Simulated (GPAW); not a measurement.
# TaC: what the settings do to the optical spectrum

Settings are changed, step by step, from a base run on TaC. The cell comes from an older database entry, whose edges can differ from later determinations, mostly by under a per cent.

Program: GPAW 26.7.0. Level of theory: DFT, PBE, plane-wave PAW (GPAW data sets), scalar-relativistic, RPA, optical limit. Results are calculated unless marked as measured.

The database entry behind the starting cell differs from later determinations by our own check (0.1 to 0.3 % short, probably kX units), so it need not match the best structure at ambient conditions.

### Step 1. The starting structure

Symmetry: Fm-3m, No. 225, cubic system. The conventional cell has a = 4.446 Å, b = 4.446 Å, c = 4.446 Å, α = 90.00°, β = 90.00°, γ = 90.00°. Nearest to Ta lie 6 C at 2.22 Å. Nearest to C lie 6 Ta at 2.22 Å. Farther neighbours are not listed.

Structure file:

```
Ta C
1.0
     0.00000    2.22300    2.22300
     2.22300    0.00000    2.22300
     2.22300    2.22300    0.00000
Ta C
1 1
Direct
  0.00000 0.00000 0.00000
  0.50000 0.50000 0.50000
```

### Step 2. Bands for the response

The response needs many more empty bands than the density does.

This step: DFT, PBE, plane-wave PAW (GPAW data sets), scalar-relativistic, bands at fixed density (GPAW 26.7.0).

nscf.py

```python
from ase.dft.bandgap import bandgap
from gpaw import GPAW, FermiDirac

calc = GPAW('gs.gpw').fixed_density(kpts={'size': (16, 16, 16), 'gamma': True}, nbands=29, convergence={'bands': 23},
                                    occupations=FermiDirac(0.05), txt='nscf.txt')
print('gap (eV)', bandgap(calc, output=None)[0])
print('direct gap (eV)', bandgap(calc, direct=True, output=None)[0])
print('top band over the Fermi level (eV)', min(calc.get_eigenvalues(kpt=k)[22] for k in range(len(calc.get_ibz_k_points()))) - calc.get_fermi_level())
calc.write('full.gpw', mode='all')
```

The run is started by

```sh
$ OMP_NUM_THREADS=1 python nscf.py
```

Numbers of over 12 decimals in the logs are rounded to 6 here.

Output:

```text
Diagonalizing LCAO Hamiltonian
Converting LCAO to pw mode
convergence criteria:
- Maximum integral of absolute [eigenst]ate change: 4e-08 eV^2 / valence electron
maximum number of iterations: 150

SCF iterations
|iter     |      energy | eigst |  dens |
|iter:   1||             | +2.79 |       |
|iter:   2||             | +0.64 |       |
|iter:   3||             | -1.37 |       |
|iter:   4||             | -3.27 |       |
|iter:   5||             | -5.20 |       |
|iter:   6||             | -6.98 |       |
|iter:   7||             | -8.02c|       |
SCF steps: 7
  __  _  _
 | _ |_)|_||  |
 |__||  | ||/\| - 26.7.0

Versions:
  Python: 3.12.14
  ASE:    3.29.0
  Numpy:  2.5.5
  Scipy:  1.18.1
  Libxc:  7.0.0

Input parameters:
  mode=PW(ecut=500.0),
  convergence={'bands': 23},
  gpts=array([18, 18, 18]),
  kpts=MonkhorstPack(size=(16, 16, 16), gamma=True),
  maxiter=150,
  nbands=29,
  occupations=Occupations(name='fermi-dirac', width=0.05, fixmagmom=False),
  parallel={},
  xc=XC(name='PBE')

--- standard output ---
gap (eV) 0.0
direct gap (eV) 0.0
top band over the Fermi level (eV) 28.760045
```

Wall time 38 s (1 thread of Arm Neoverse V2, shared host); peak memory 0.19 GiB.

### Step 3. Dielectric function, RPA

Local fields let the induced charge screen the field inside the cell, which as a rule lowers ε, most along directions where the density is uneven.

This step: DFT, PBE, plane-wave PAW (GPAW data sets), scalar-relativistic, RPA, optical limit (GPAW 26.7.0).

df.py

```python
from gpaw.response.df import DielectricFunction

df = DielectricFunction('full.gpw', frequencies={'type': 'nonlinear', 'domega0': 0.03, 'omega2': 8},
                        ecut=50,
                        eta=0.1,
                        nbands=23,
                        rate=0.05,
                        txt='df.txt')
for direction in ['x']:
    df.get_dielectric_function(xc='RPA', direction=direction, filename=f'df_{direction}.csv')
```

The run is started by

```sh
$ OMP_NUM_THREADS=1 python df.py
```

Output:

```text
Using integrator: PointIntegrator
NonLinearFrequencyDescriptor(from 0.000 to 102.839 eV, 543 points)
Nonperiodic BCs:  [False False False]
Using integrator: PointIntegrator
NonLinearFrequencyDescriptor(from 0.000 to 102.839 eV, 543 points)
Nonperiodic BCs:  [False False False]
Using integrator: PointIntegrator

Calculating chi0 body with:
    Ground state adapter containing:
    Number of spins: 1
    Number of kpoints: 4096
    Number of irreducible kpoints: 145
    Number of completely occupied states: 8
    Number of partially occupied states: 11

[...]
Integral kind: spectral function wings

Calculating drude chi0 with:
    Number of frequency points:543
    Plasma frequency decay rate: 0.05 eV

    Ground state adapter containing:
    Number of spins: 1
    Number of kpoints: 4096
    Number of irreducible kpoints: 145
    Number of completely occupied states: 8
    Number of partially occupied states: 11

Symmetries of q_c:
    Direct symmetries (Uq -> q): 48
    Indirect symmetries (TUq -> q): 0
In total 48 allowed symmetries.

145 groups of equivalent kpoints. 96.4599609375% reduction.

Integral kind: intraband
Plasma frequency:
[[5.65-0.j 0.  +0.j 0.  -0.j]
 [0.  +0.j 5.65-0.j 0.  +0.j]
 [0.  -0.j 0.  +0.j 5.65-0.j]]
```

The job ended after 11 s (1 thread; peak memory 0.23 GiB).

The Im ε, E ∥ x has structure finer than the step of the table below, so its rows give means over 0.5 eV, whole bins alone (the curve runs from 0.305 to 15.0 eV). Peaks (eV: height): 1.56: 11.4, 4.93: 16.9, 8.83: 10.5.

Sum at mesh points, not converged in k. Im ε, E ∥ x against photon energy; means over each step:

```
photon energy (eV)  Im ε, E ∥ x
               1.0         12.8
               1.5         9.41
               2.0         6.09
               2.5         5.89
               3.0         5.86
               3.5         5.93
               4.0         8.38
               4.5         12.2
               5.0         14.8
               5.5         10.0
               6.0         9.22
               6.5         8.18
               7.0         8.75
               7.5         7.36
               8.0         5.75
               8.5         7.58
               9.0         7.71
               9.5         4.36
              10.0         5.23
              10.5         4.79
              11.0         4.04
              11.5         4.77
              12.0         4.98
              12.5         4.00
              13.0         2.77
              13.5         2.39
              14.0         1.80
              14.5         1.85
```

### Step 4. Local-field cutoff, 15 eV

The size of the dielectric matrix is changed.

df.py: that of step 3 with these lines changed.

```diff
@@ -3,3 +3,3 @@
 df = DielectricFunction('full.gpw', frequencies={'type': 'nonlinear', 'domega0': 0.03, 'omega2': 8},
-                        ecut=50,
+                        ecut=15,
                         eta=0.1,
```

The run is started by

```sh
$ OMP_NUM_THREADS=1 python df.py
```

Output:

```text
Using integrator: PointIntegrator
NonLinearFrequencyDescriptor(from 0.000 to 102.839 eV, 543 points)
Nonperiodic BCs:  [False False False]
Using integrator: PointIntegrator
NonLinearFrequencyDescriptor(from 0.000 to 102.839 eV, 543 points)
Nonperiodic BCs:  [False False False]
Using integrator: PointIntegrator

Calculating chi0 body with:
    Ground state adapter containing:
    Number of spins: 1
    Number of kpoints: 4096
    Number of irreducible kpoints: 145
    Number of completely occupied states: 8
    Number of partially occupied states: 11

[...]
Integral kind: spectral function wings

Calculating drude chi0 with:
    Number of frequency points:543
    Plasma frequency decay rate: 0.05 eV

    Ground state adapter containing:
    Number of spins: 1
    Number of kpoints: 4096
    Number of irreducible kpoints: 145
    Number of completely occupied states: 8
    Number of partially occupied states: 11

Symmetries of q_c:
    Direct symmetries (Uq -> q): 48
    Indirect symmetries (TUq -> q): 0
In total 48 allowed symmetries.

145 groups of equivalent kpoints. 96.4599609375% reduction.

Integral kind: intraband
Plasma frequency:
[[5.65-0.j 0.  +0.j 0.  -0.j]
 [0.  +0.j 5.65-0.j 0.  +0.j]
 [0.  -0.j 0.  +0.j 5.65-0.j]]
```

Run time: 10 s. Hardware: 1 thread; peak memory 0.22 GiB.

The local-field cutoff is low, so local fields may not be converged.

The Im ε has structure finer than the step of the table below, so its rows give means over 0.5 eV, whole bins alone (the curve runs from 0.305 to 15.0 eV). Peaks (eV: height): base run 1.56: 11.4, 4.93: 16.9, 8.83: 10.5; local-field cutoff, 15 eV 1.56: 11.4, 4.93: 16.8, 8.77: 10.3.

The runs together. Table of Im ε by photon energy; means over each step:

```
photon energy (eV)  base run  local-field cutoff, 15 eV
               1.0      12.8                       12.8
               1.5      9.41                       9.40
               2.0      6.09                       6.07
               2.5      5.89                       5.88
               3.0      5.86                       5.89
               3.5      5.93                       5.96
               4.0      8.38                       8.52
               4.5      12.2                       12.4
               5.0      14.8                       14.7
               5.5      10.0                       9.88
               6.0      9.22                       9.14
               6.5      8.18                       8.13
               7.0      8.75                       8.71
               7.5      7.36                       7.37
               8.0      5.75                       5.76
               8.5      7.58                       7.51
               9.0      7.71                       7.49
               9.5      4.36                       4.21
              10.0      5.23                       5.05
              10.5      4.79                       4.59
              11.0      4.04                       3.87
              11.5      4.77                       4.64
              12.0      4.98                       5.03
              12.5      4.00                       4.14
              13.0      2.77                       2.96
              13.5      2.39                       2.59
              14.0      1.80                       2.01
              14.5      1.85                       2.16
```

### Step 5. Fewer bands

The geometry of step 3 again, with the band count changed.

How many empty bands does the window need?

df.py: that of step 4 with these lines changed.

```diff
@@ -3,5 +3,5 @@
 df = DielectricFunction('full.gpw', frequencies={'type': 'nonlinear', 'domega0': 0.03, 'omega2': 8},
-                        ecut=15,
+                        ecut=50,
                         eta=0.1,
-                        nbands=23,
+                        nbands=13,
                         rate=0.05,
```

The run is started by

```sh
$ OMP_NUM_THREADS=1 python df.py
```

Output:

```text
Using integrator: PointIntegrator
NonLinearFrequencyDescriptor(from 0.000 to 78.754 eV, 518 points)
Nonperiodic BCs:  [False False False]
Using integrator: PointIntegrator
NonLinearFrequencyDescriptor(from 0.000 to 78.754 eV, 518 points)
Nonperiodic BCs:  [False False False]
Using integrator: PointIntegrator

Calculating chi0 body with:
    Ground state adapter containing:
    Number of spins: 1
    Number of kpoints: 4096
    Number of irreducible kpoints: 145
    Number of completely occupied states: 8
    Number of partially occupied states: 11

[...]
Integral kind: spectral function wings

Calculating drude chi0 with:
    Number of frequency points:518
    Plasma frequency decay rate: 0.05 eV

    Ground state adapter containing:
    Number of spins: 1
    Number of kpoints: 4096
    Number of irreducible kpoints: 145
    Number of completely occupied states: 8
    Number of partially occupied states: 11

Symmetries of q_c:
    Direct symmetries (Uq -> q): 48
    Indirect symmetries (TUq -> q): 0
In total 48 allowed symmetries.

145 groups of equivalent kpoints. 96.4599609375% reduction.

Integral kind: intraband
Plasma frequency:
[[5.65-0.j 0.  +0.j 0.  -0.j]
 [0.  +0.j 5.65-0.j 0.  +0.j]
 [0.  -0.j 0.  +0.j 5.65-0.j]]
```

Wall time 6.8 s (1 thread); peak memory 0.23 GiB.

The runs together. Table of Im ε by photon energy; read off at these points:

```
photon energy (eV)  base run  fewer bands
              0.50      32.7         32.7
              1.00      10.6         10.6
              1.50      10.8         10.8
              2.00      5.57         5.57
              2.39      7.00         7.00
              2.50      5.61         5.61
              3.00      5.78         5.78
              3.50      6.21         6.21
              4.00      8.29         8.28
              4.50      11.7         11.7
              4.93      16.9         17.0
              5.00      15.9         16.1
              5.50      10.2         10.2
              6.00      8.85         8.85
              6.50      7.98         7.97
              7.00      8.60         8.53
              7.21      9.61         9.55
              7.50      7.35         7.27
              8.00      5.63         5.51
              8.50      7.01         6.86
              8.83      10.5         10.3
              9.00      7.80         7.66
              9.50      4.11         3.90
             10.00      5.36         4.57
             10.50      4.81         3.88
             11.00      4.18         3.38
             11.50      4.89         4.39
             12.00      5.03         4.51
             12.50      3.98         3.55
             13.00      2.57            -
             13.50      2.39            -
             14.00      1.83            -
             14.50      2.01            -
```

### Step 6. A changed input

In this try the input is made faulty on purpose, to show what that does.

df.py: that of step 5 with these lines changed.

```diff
@@ -3,5 +3,5 @@
 df = DielectricFunction('full.gpw', frequencies={'type': 'nonlinear', 'domega0': 0.03, 'omega2': 8},
-                        ecut=50,
+                        ecut=1,
                         eta=0.1,
-                        nbands=13,
+                        nbands=23,
                         rate=0.05,
```

The run is started by

```sh
$ OMP_NUM_THREADS=1 python df.py
```

Output:

```text
Using integrator: PointIntegrator
NonLinearFrequencyDescriptor(from 0.000 to 102.839 eV, 543 points)
Nonperiodic BCs:  [False False False]
Using integrator: PointIntegrator
NonLinearFrequencyDescriptor(from 0.000 to 102.839 eV, 543 points)
Nonperiodic BCs:  [False False False]
Using integrator: PointIntegrator

Calculating chi0 body with:
    Ground state adapter containing:
    Number of spins: 1
    Number of kpoints: 4096
    Number of irreducible kpoints: 145
    Number of completely occupied states: 8
    Number of partially occupied states: 11

    Linear response parametrization:
    q_c: [0.0, 0.0, 0.0]
    Number of frequency points: 543
    Planewave cutoff: 1.0
    Number of bands: 23
    Number of planewaves: 1
    Broadening (eta): 0.1

Integrating chi0 body.

Symmetries of q_c:
    Direct symmetries (Uq -> q): 48
    Indirect symmetries (TUq -> q): 0
In total 48 allowed symmetries.

145 groups of equivalent kpoints. 96.4599609375% reduction.

Integral kind: spectral function

Calculating chi0 optical extensions with:
    Ground state adapter containing:
    Number of spins: 1
    Number of kpoints: 4096
    Number of irreducible kpoints: 145
    Number of completely occupied states: 8
    Number of partially occupied states: 11

    Linear response parametrization:
    Number of frequency points: 543
    Planewave cutoff: 1.0
    Number of bands: 23
    Number of planewaves: 1
    Broadening (eta): 0.1
Integrating chi0 head and wings.

Symmetries of q_c:
    Direct symmetries (Uq -> q): 48
    Indirect symmetries (TUq -> q): 0
In total 48 allowed symmetries.

145 groups of equivalent kpoints. 96.4599609375% reduction.

Integral kind: spectral function wings

Calculating drude chi0 with:
    Number of frequency points:543
    Plasma frequency decay rate: 0.05 eV

    Ground state adapter containing:
    Number of spins: 1
    Number of kpoints: 4096
    Number of irreducible kpoints: 145
    Number of completely occupied states: 8
    Number of partially occupied states: 11

Symmetries of q_c:
    Direct symmetries (Uq -> q): 48
    Indirect symmetries (TUq -> q): 0
In total 48 allowed symmetries.

145 groups of equivalent kpoints. 96.4599609375% reduction.

Integral kind: intraband
Plasma frequency:
[[5.65-0.j 0.  +0.j 0.  -0.j]
 [0.  +0.j 5.65-0.j 0.  +0.j]
 [0.  -0.j 0.  +0.j 5.65-0.j]]
```

Run time: 10 s. Hardware: 1 thread; peak memory 0.22 GiB.

The run finished. A setting was moved off its sound value on purpose, so it serves as a test and not as the result.

The fault put into the input: a local-field cutoff so low that hardly any G vector is left.

The cure is to go back to the base run's input.

The runs together. Table of Im ε by photon energy; read off at these points:

```
photon energy (eV)  sound run  this run
             0.500       32.7      32.7
             0.750       18.2      18.2
             1.000       10.6      10.6
             1.250       8.15      8.15
             1.500       10.8      10.8
             1.556       11.4      11.4
             1.750       8.46      8.44
             2.000       5.57      5.55
             2.250       5.92      5.91
             2.394       7.01      7.00
             2.500       5.61      5.62
             2.750       5.94      5.93
             3.000       5.78      5.83
             3.250       4.83      4.86
             3.500       6.21      6.24
             3.750       7.01      7.04
             4.000       8.29      8.43
             4.250       10.0      10.3
             4.500       11.7      11.8
             4.750       15.5      15.6
             4.934       16.9      16.8
             5.000       15.9      15.7
             5.250       10.7      10.6
             5.500       10.2      10.1
             5.750       9.72      9.57
             6.000       8.85      8.79
             6.250       9.12      9.08
             6.500       7.98      7.94
             6.750       8.15      8.07
             7.000       8.60      8.57
             7.210       9.61      9.57
             7.250       9.38      9.35
             7.500       7.35      7.37
             7.750       5.64      5.65
             8.000       5.63      5.65
             8.250       6.57      6.55
             8.500       7.01      6.93
             8.750       10.2      10.0
             8.831       10.5      10.2
             9.000       7.80      7.55
             9.250       4.51      4.35
             9.500       4.11      3.97
             9.750       4.99      4.82
            10.000       5.36      5.18
            10.250       5.26      5.07
            10.500       4.81      4.59
            10.750       4.02      3.84
            11.000       4.18      4.00
            11.250       3.93      3.80
            11.500       4.89      4.73
            11.750       5.28      5.23
            12.000       5.03      5.12
            12.250       4.64      4.72
            12.500       3.98      4.13
            12.750       3.35      3.54
            13.000       2.57      2.73
            13.250       2.68      2.86
            13.500       2.39      2.59
            13.750       2.06      2.27
            14.000       1.83      2.04
            14.250       1.55      1.80
            14.500       2.01      2.35
            14.750       1.86      2.14
```

### Step 7. Results

**Reading.** The carriers' damping of 0.05 eV is typed, not computed; it shapes the response at the lowest energies. Spin-orbit coupling is left out although heavy atoms are present. In this version of GPAW the matrix elements of the optical limit are incomplete, which can lower ε − 1 by up to a tenth where first-row anions or d states rule, and shift it by more in d metals. GPAW's carrier term has the form −ωp²/(ω + i·rate)², which damps like twice the rate and fails at low energy, so the curves leave the lowest energies out. In the base run the sum runs over mesh points 0.15 Å⁻¹ apart with no interpolation, so peaks are partly noise of the mesh, and the Drude plasma energy, a sum over the Fermi surface, isn't converged.

[Machine, clock and banner lines and Python warnings are left out of the logs.]

[Logs are printed without paths, hosts, clocks, repeated set-up lines and the standing remarks that a program may print on its own settings, such as how far it seeks lower states.]

[Hosts, paths, dates, database ids (printed as entryN), source tags and the programs' standing remarks are cut or masked in the printed files.]
